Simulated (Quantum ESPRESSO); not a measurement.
# AlN (F-43m): zone-centre phonons

Which modes does AlN (F-43m) have at the zone centre?

Method: DFT LDA, scalar-relativistic, plane waves, PseudoDojo norm-conserving pseudopotentials, in Quantum ESPRESSO 7.5.

Report form: the programs' logs are mostly left out.

## Step 1: The structure

Symmetry: F-43m, No. 216, cubic system. Conventional cell: a = 4.368 Å, b = 4.368 Å, c = 4.368 Å, α = 90.00°, β = 90.00°, γ = 90.00°. Nearest to Al lie 4 N at 1.89 Å. Nearest to N lie 4 Al at 1.89 Å. Farther neighbours and most contacts between anions are not listed.

## Step 2: A probe with smearing

A cheap run with smearing and empty bands tells whether the crystal has a gap, which decides between fixed occupations and smearing later on.

Input file probe.in:

```
&CONTROL
  calculation = 'scf'
  prefix      = 'x'
  outdir      = './tmp'
  pseudo_dir  = './pseudo'
  tprnfor     = .true.
  tstress     = .true.
  verbosity   = 'high'
/
&SYSTEM
  ibrav       = 2
  celldm(1)   = 8.25429937
  nat         = 2
  ntyp        = 2
  ecutwfc     = 92.0
  occupations = 'smearing'
  smearing    = 'gaussian'
  degauss     = 0.01
/
&ELECTRONS
  conv_thr         = 1.0d-07
  mixing_beta      = 0.7
  electron_maxstep = 100
/
ATOMIC_SPECIES
 Al     26.9815  Al.upf
 N      14.0070  N.upf
ATOMIC_POSITIONS crystal
 Al     0.000000000   0.000000000   0.000000000
 N      0.750000000   0.750000000   0.750000000
K_POINTS automatic
 8 8 8 0 0 0
```

Run with:

```
$ OMP_NUM_THREADS=1 mpirun -n 4 pw.x -nk 4 -in probe.in > probe.out
```

Wall time 3.1 s (4 MPI ranks of Arm Neoverse V1, shared host); 12 s of CPU time.

This step gave:

```
volume per atom   : 10.42 Å³
pressure          : -4.828 GPa
gap on the k-mesh : 3.258 eV
```

A gap of 3.3 eV opens on this mesh, so the crystal is taken as an insulator; the start stands at -4.8 GPa.

## Step 3: Relaxing the cell and atoms

The relaxation runs at a cutoff a fifth above that of the response, since stress converges more slowly with the basis than frequencies do. Forces and stress are brought to rest with tight thresholds.

Input file relax.in:

```
&CONTROL
  calculation   = 'vc-relax'
  prefix        = 'x'
  outdir        = './tmp'
  pseudo_dir    = './pseudo'
  tprnfor       = .true.
  tstress       = .true.
  forc_conv_thr = 2.0d-05
  etot_conv_thr = 1.0d-07
  nstep         = 40
/
&SYSTEM
  ibrav       = 2
  celldm(1)   = 8.25429937
  nat         = 2
  ntyp        = 2
  ecutwfc     = 110
  occupations = 'fixed'
  nbnd        = 6
/
&ELECTRONS
  conv_thr         = 1.0d-11
  mixing_beta      = 0.7
  electron_maxstep = 100
/
&IONS
/
&CELL
  press_conv_thr = 0.2
/
ATOMIC_SPECIES
 Al     26.9815  Al.upf
 N      14.0070  N.upf
ATOMIC_POSITIONS crystal
 Al     0.000000000   0.000000000   0.000000000
 N      0.750000000   0.750000000   0.750000000
K_POINTS automatic
 8 8 8 0 0 0
```

Run with:

```
$ OMP_NUM_THREADS=1 mpirun -n 4 pw.x -nk 4 -in relax.in > relax.out
```

It took 16 s on 4 MPI ranks.

Step by step:

```tsv
step	energy less that of the first step (eV)	largest force (eV/Å)	pressure (GPa)	volume (Å³)
1	0.0000	0.0000	-4.84	20.83
2	-0.0076	0.0000	0.14	20.32
3	-0.0076	0.0000	-0.01	20.34
4	-0.0076	0.0000	0.00	20.34
5	-0.0076	0.0000	0.00	20.34
```

```tsv
conventional cell, symmetrised	before	after	change
a (Å)	4.368	4.333	-0.8 %
b (Å)	4.368	4.333	-0.8 %
c (Å)	4.368	4.333	-0.8 %
volume (Å³/atom)	10.42	10.17	-2.4 %
```

The relaxed structure:

```cif
data_structure
_symmetry_space_group_name_H-M 'P 1'
_symmetry_Int_Tables_number 1
_cell_length_a 3.0639
_cell_length_b 3.0639
_cell_length_c 3.0639
_cell_angle_alpha 60.000
_cell_angle_beta 60.000
_cell_angle_gamma 60.000
_cell_volume 20.34
loop_
_atom_site_label
_atom_site_type_symbol
_atom_site_fract_x
_atom_site_fract_y
_atom_site_fract_z
_atom_site_occupancy
Al1 Al 0.00000 0.00000 0.00000 1
N2 N 0.75000 0.75000 0.75000 1
```

The last row of the table of steps is pw.x's closing run on a basis chosen anew for the final cell, so its energy can jump.

This step gave:

| Quantity | Value |
| --- | --- |
| volume per atom | 10.17 Å³ |
| pressure | 0 GPa |
| gap on the k-mesh | 3.271 eV |

The volume changes by -2.4 % from the cell with which this run began.

## Step 4: Self-consistent run for the response

Perturbation theory inherits every error of the wavefunctions, so the threshold is set near the limit of the arithmetic. With a gap, occupations are fixed, which also allows the response to an electric field.

Input file scf.in:

```
&CONTROL
  calculation = 'scf'
  prefix      = 'x'
  outdir      = './tmp'
  pseudo_dir  = './pseudo'
  tprnfor     = .true.
  tstress     = .true.
/
&SYSTEM
  ibrav       = 2
  celldm(1)   = 8.18817556
  nat         = 2
  ntyp        = 2
  ecutwfc     = 92.0
  occupations = 'fixed'
  nbnd        = 6
/
&ELECTRONS
  conv_thr         = 1.0d-12
  mixing_beta      = 0.7
  electron_maxstep = 100
/
ATOMIC_SPECIES
 Al     26.9815  Al.upf
 N      14.0070  N.upf
ATOMIC_POSITIONS crystal
 Al     0.000000000   0.000000000   0.000000000
 N      0.750000000   0.750000000   0.750000000
K_POINTS automatic
 8 8 8 0 0 0
```

Run with:

```
$ OMP_NUM_THREADS=1 mpirun -n 4 pw.x -nk 4 -in scf.in > scf.out
```

Elapsed: 3.9 s, on 4 MPI ranks.

Numbers from this step:

```
pressure          : 0.017 GPa
gap on the k-mesh : 3.270 eV
```

The cell stands at 0.017 GPa, close enough for phonons.

## Step 5: Zone-centre response

At q = 0 one unit cell holds all displacements; symmetry groups them into irreducible representations that are solved one by one. The response to a field gives ε∞ and the Born charges, which polar modes need.

Input file ph.in:

```
phonons
&INPUTPH
  prefix = 'x'
  outdir = './tmp'
  fildyn = 'g.dyn'
  tr2_ph = 1.0d-18
  epsil  = .true.
/
0.000000000000 0.000000000000 0.000000000000
```

Run with:

```
$ OMP_NUM_THREADS=1 mpirun -n 4 ph.x -nk 4 -in ph.in > ph.out
```

The job ended after 31 s (4 MPI ranks; 2.1 min of CPU time).

Read from the output:

* miss of the charge sum rule: 0.003110 e
* largest acoustic frequency at the zone centre before the sum rule: 0.95 cm⁻¹
* highest optical zone-centre mode (no LO-TO term): 669.5 cm⁻¹
* lowest optical zone-centre mode: 669.5 cm⁻¹
* mean high-frequency dielectric constant: 4.5
* largest Born charge in size (third of the trace): 2.531 e

Born charge (rows field, columns displacement), before the sum rule (e), principal values of the symmetric part by kind of site:

```tsv
atom	atoms with these values	low	middle	high	mean
Al1	1	2.53	2.53	2.53	2.53
N2	1	-2.53	-2.53	-2.53	-2.53
```

In full for Al1:

```
2.53 0.00 0.00
0.00 2.53 0.00
0.00 0.00 2.53
```

High-frequency dielectric tensor:

```
4.50 0.00 0.00
0.00 4.50 0.00
0.00 0.00 4.50
```

The acoustic modes at Γ come out as far as 0.9 cm⁻¹ from zero, where they should vanish, a small numerical error; the Born charges miss their sum rule by 0.0031 e, which is good.

## Step 6: Zone-centre analysis

A rigid shift of the crystal must cost nothing, but grids and finite bases break this; the acoustic sum rule is imposed before the matrix is diagonalised again. With Born charges the intensities follow, and the static dielectric tensor.

Input file dynmat.in:

```
&INPUT
  fildyn = 'g.dyn'
  asr    = 'simple'
  fileig = 'dynmat.eig'
  lperm  = .true.
/
```

Run with:

```
$ dynmat.x -in dynmat.in > dynmat.out
```

Elapsed: 0.45 s, on 1 thread.

Numbers from this step:

```yaml
mean_static_dielectric_constant: 8.247
```

Unit eigenvectors of the mass-weighted matrix after the sum rule; no LO-TO term. The modes at Γ (shares of kinetic energy by element, %):

```tsv
mode	frequency (cm⁻¹)	symmetry	Al %	N %
1	0.0	acoustic	66	34
2	0.0	acoustic	66	34
3	0.0	acoustic	66	34
4	669.5	T2	34	66
5	669.5	T2	34	66
6	669.5	T2	34	66
```

Displacements in mode 4 (669.5 cm⁻¹), the largest set to 1:
```
Al1 -0.52  0.00  0.00
N2   1.00  0.00  0.00
```

Degenerate modes summed, no LO-TO term. Lines of the infrared spectrum (strongest = 100):

```tsv
position (cm⁻¹)	lines merged	label	IR intensity, relative
669	3	T2	100
```

Static dielectric tensor (ions relaxed, fixed cell):

```
8.25 0.00 0.00
0.00 8.25 0.00
0.00 0.00 8.25
```

The rule moves no optical mode by more than 0.1 cm⁻¹.

## Step 7: The LO-TO splitting (1 0 0)

A longitudinal polar mode sets up a macroscopic field that stiffens it; the term hangs on the direction from which q goes to zero.

Input file dynmat.in:

```
&INPUT
  fildyn = 'g.dyn'
  asr    = 'simple'
  fileig = 'dynmat.eig'
  q(1)   = 1.0
  q(2)   = 0.0
  q(3)   = 0.0
/
```

Run with:

```
$ dynmat.x -in dynmat.in > dynmat.out
```

Wall time 0.45 s (1 thread).

This step gave:

```
highest mode moved by the LO-TO term : 906.3 cm⁻¹
```

Zone-centre frequencies as printed; negative means imaginary. Modes:

```tsv
mode	frequency (cm⁻¹)
1	0
2	0
3	0
4	669.5
5	669.5
6	906.3
```

The field moves one mode, from 670 to 906 cm⁻¹; the others stay.

## Step 8: What came out

* space group after relaxation: F-43m
* volume per atom: 10.2 Å³
* gap on the k-mesh: 3.27 eV
* highest optical zone-centre mode (no LO-TO term): 669.5 cm⁻¹
* highest mode moved by the LO-TO term: 906.3 cm⁻¹
* mean high-frequency dielectric constant: 4.5
* largest Born charge in size (third of the trace): 2.53 e
* mean static dielectric constant: 8.25
* imaginary optical modes at the zone centre (no q mesh in this session): none

**Reading.** At the LDA level the optical modes of AlN (F-43m) at the zone centre (no LO-TO term) lie at 669 cm⁻¹. Along the directions run, the highest mode that the macroscopic field moves lies at 906 cm⁻¹. Lattice motion raises the mean dielectric constant from 4.5 to 8.247. The Born charge of Al is 2.528 e against a formal charge of +3, somewhat under it. The Lyddane-Sachs-Teller relation holds: (ωLO/ωTO)² is 1.83 and ε₀/ε∞ is 1.83. These are harmonic frequencies at zero temperature: anharmonic shifts and linewidths and thermal expansion are left out. The structure comes from a database and need not be the phase that is stable at ambient conditions.

[Host names and launcher messages were left out of these logs when they were recorded.]

[Logs are printed without paths, hosts, clocks, repeated set-up lines and the standing remarks that a program may print on its own settings, such as how far it seeks lower states.]

[Hosts, paths, dates, database ids (printed as entryN), source tags and the programs' standing remarks are cut or masked in the printed files.]
